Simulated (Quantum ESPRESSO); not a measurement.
# Monolayer T-CdBr2: surface electronic structure, part 4 of 4

Wanted: the bands by layer, the work function or ionisation potential, and valence spectra of monolayer T-CdBr2. Spin–orbit coupling is left out of the bands unless a step names it.

Quantum ESPRESSO 7.5; DFT, PBEsol, plane waves, ultrasoft GBRV pseudopotentials, scalar-relativistic.

So far, gap on the k-mesh (eV): step 2 (relaxing the atoms) 3.32.

## 5. Bands by layer (continued)

A(k,E), middle over k along the path and E. Zero: valence-band maximum.

Ten even steps from '_' (0.00 eV⁻¹) to '@' (2.31 eV⁻¹), each cell a mean:
```
................__________________......____________........
__________________..__________..________............________
______________________......________________________________
____________________________________________________________
____________________________________________________________
____________________________________________________________
____________________________________________________________
____________________________________________________________
____________________________________________________________
____________________________________________________________
__________________....______......__________________________
____________________________________________________________
__________....____________________________________....______
::......________________________________________________..::
____________________________________________________________
__________..............................____________________
__..______________________________________................__
____________________________________________________________
____________________________________________________________
____________________________________________________________
____________________________________________________________
@@@@@@%%##****++==================++++##%%@@@@@@@@@@@@@@@@@@
```
Columns: k along the path (Å⁻¹) from 0 to 2.51; rows upwards: E (eV) from -6.51 to 4.55.

Peaks of A(k,E) at the labelled points: for each region the eleven nearest the zero at most, each over 6 % of that point's highest, and the highest may be left out; weight and spread sum the levels within three half widths or 0.3 eV, so near peaks share levels. Peaks of the spectral function, the first 40 of 48 rows:

```
point  weight on  E (eV)  A (1/eV)  weight near the peak  rms spread of levels (eV)
    K      total   -3.56     3.261                     1                          0
    K      total   -2.32     6.708                     2                          0
    K      total   -2.02      3.86                     3                      0.144
    K      total   -0.48     6.396                     2                          0
    K      total    4.44     3.173                     1                          0
    K        top   -3.56     0.779                 0.239                          0
    K        top   -2.32     1.942                 0.573                          0
    K        top   -2.02     1.346                 0.936                      0.148
    K        top   -0.48      2.05                 0.641                          0
    K        top    4.44     0.752                 0.237                          0
    K     middle   -3.56     0.654                   0.2                          0
    K     middle   -2.32     0.986                 0.305                          0
    K     middle   -0.48     0.543                 0.169                          0
    K     middle    4.44     0.886                 0.279                          0
    Γ      total    -3.2     3.212                     1                          0
    Γ      total   -0.84     3.699                     1                          0
    Γ      total   -0.48     6.861                     2                          0
    Γ      total       0     6.673                     2                          0
    Γ      total    3.32     3.209                     1                          0
    Γ        top    -3.2     0.758                 0.236                          0
    Γ        top   -0.84     1.116                 0.291                          0
    Γ        top   -0.48     2.468                 0.724                          0
    Γ        top       0     2.475                 0.744                          0
    Γ        top    3.32     0.736                 0.229                          0
    Γ     middle    -3.2     0.707                  0.22                          0
    Γ     middle   -0.86     0.287                 0.084                          0
    Γ     middle   -0.48      0.24                 0.065                          0
    Γ     middle       0     0.308                 0.092                          0
    Γ     middle    3.32     0.593                 0.186                          0
    M      total   -6.48     7.428                     3                      0.075
    M      total   -3.66     3.273                     1                          0
    M      total   -2.94     3.291                     1                          0
    M      total   -1.48     5.759                     2                      0.034
    M      total   -0.32     3.966                     2                      0.094
    M      total   -0.16     3.968                     2                      0.094
    M      total    3.78     3.171                     1                          0
    M        top   -3.66     0.805                 0.245                          0
    M        top   -2.94         1                 0.306                          0
    M        top   -1.48      1.79                 0.621                      0.034
    M        top   -0.32     1.224                 0.674                      0.093
```

States with weight above 0.08 nearest the zero at K of the zone, within the window kept, -6.8 to 4.5 eV (levels that the program groups as degenerate share a row):

```
E (eV)  weight, total  weight, top  weight, middle
 -6.71           2.00         0.08            1.00
 -6.58           2.00         0.05            1.67
 -6.55           1.00         0.03            0.45
 -3.56           1.00         0.24            0.20
 -2.31           2.00         0.57            0.30
 -2.01           1.00         0.36            0.02
 -0.48           2.00         0.64            0.17
  4.45           1.00         0.24            0.28
```

States with weight above 0.08 nearest the zero at Γ of the zone, within the window kept, -6.8 to 4.5 eV (levels that the program groups as degenerate share a row):

```
E (eV)  weight, total  weight, top  weight, middle
 -6.77           1.00         0.04            0.52
 -6.59           2.00         0.02            1.31
 -3.19           1.00         0.24            0.22
 -0.85           1.00         0.29            0.08
 -0.48           2.00         0.72            0.07
  0.00           2.00         0.74            0.09
  3.32           1.00         0.23            0.19
```

States with weight above 0.08 nearest the zero at M of the zone, within the window kept, -6.8 to 4.5 eV (levels that the program groups as degenerate share a row):

```
E (eV)  weight, total  weight, top  weight, middle
 -6.62           1.00         0.06            0.44
 -6.48           1.00         0.00            0.84
 -6.45           1.00         0.04            0.58
 -3.65           1.00         0.24            0.20
 -2.93           1.00         0.31            0.11
 -1.51           1.00         0.30            0.13
 -1.45           1.00         0.32            0.08
 -0.33           1.00         0.29            0.10
 -0.15           1.00         0.39            0.03
  3.78           1.00         0.23            0.27
```

## 6. What came out

* ionisation potential: 7.15 eV
* electron affinity (Kohn–Sham): 3.82 eV

The valence top of monolayer T-CdBr2 lies 7.15 eV below the vacuum and the lowest empty level 3.82 eV. The gap on the path is direct at Γ. The in-plane lattice is the parent's, not this functional's own, and band edges are sensitive to such strain. Spin–orbit coupling is left out, which matters for the heavy atoms here. The affinity uses the Kohn–Sham gap, which is too small, so the true affinity is lower and the true ionisation potential usually higher.

Wall times in the study that this comes from, which may hold more runs than are used here (CdBr2, 3 atoms, cutoff 544.2 eV), on shared hosts:

| program | run | level | k-mesh | hardware | wall time |
| --- | --- | --- | --- | --- | --- |
| Quantum ESPRESSO's pw.x | relaxation of atoms | PBEsol+D3(BJ) | 6×6×1 | 4 MPI ranks of Arm Neoverse V1 | 51 s |
| Quantum ESPRESSO's pw.x | SCF | PBEsol | 12×12×1 | 4 MPI ranks of Arm Neoverse V1 | 43 s |
| Quantum ESPRESSO's pp.x and average.x | post-processing | PBEsol | 12×12×1 | 1 thread of Arm Neoverse V1 | 2.2 s |
| Quantum ESPRESSO's pw.x | bands at fixed density | PBEsol | – | 4 MPI ranks of Arm Neoverse V1 | 79 s |

Each time is that of one step. Some steps read the files of earlier runs, which need not all be listed here.

[Logs are printed without paths, hosts, clocks, repeated set-up lines and the standing remarks that a program may print on its own settings, such as how far it seeks lower states.]

[Hosts, paths, dates, database ids (printed as entryN), source tags and the programs' standing remarks are cut or masked in the printed files.]

[Maps of the electrostatic potential energy from the unnamed code leave out the sawtooth potential of an applied field or a dipole correction, so their vacuum need not be flat; work functions include it.]
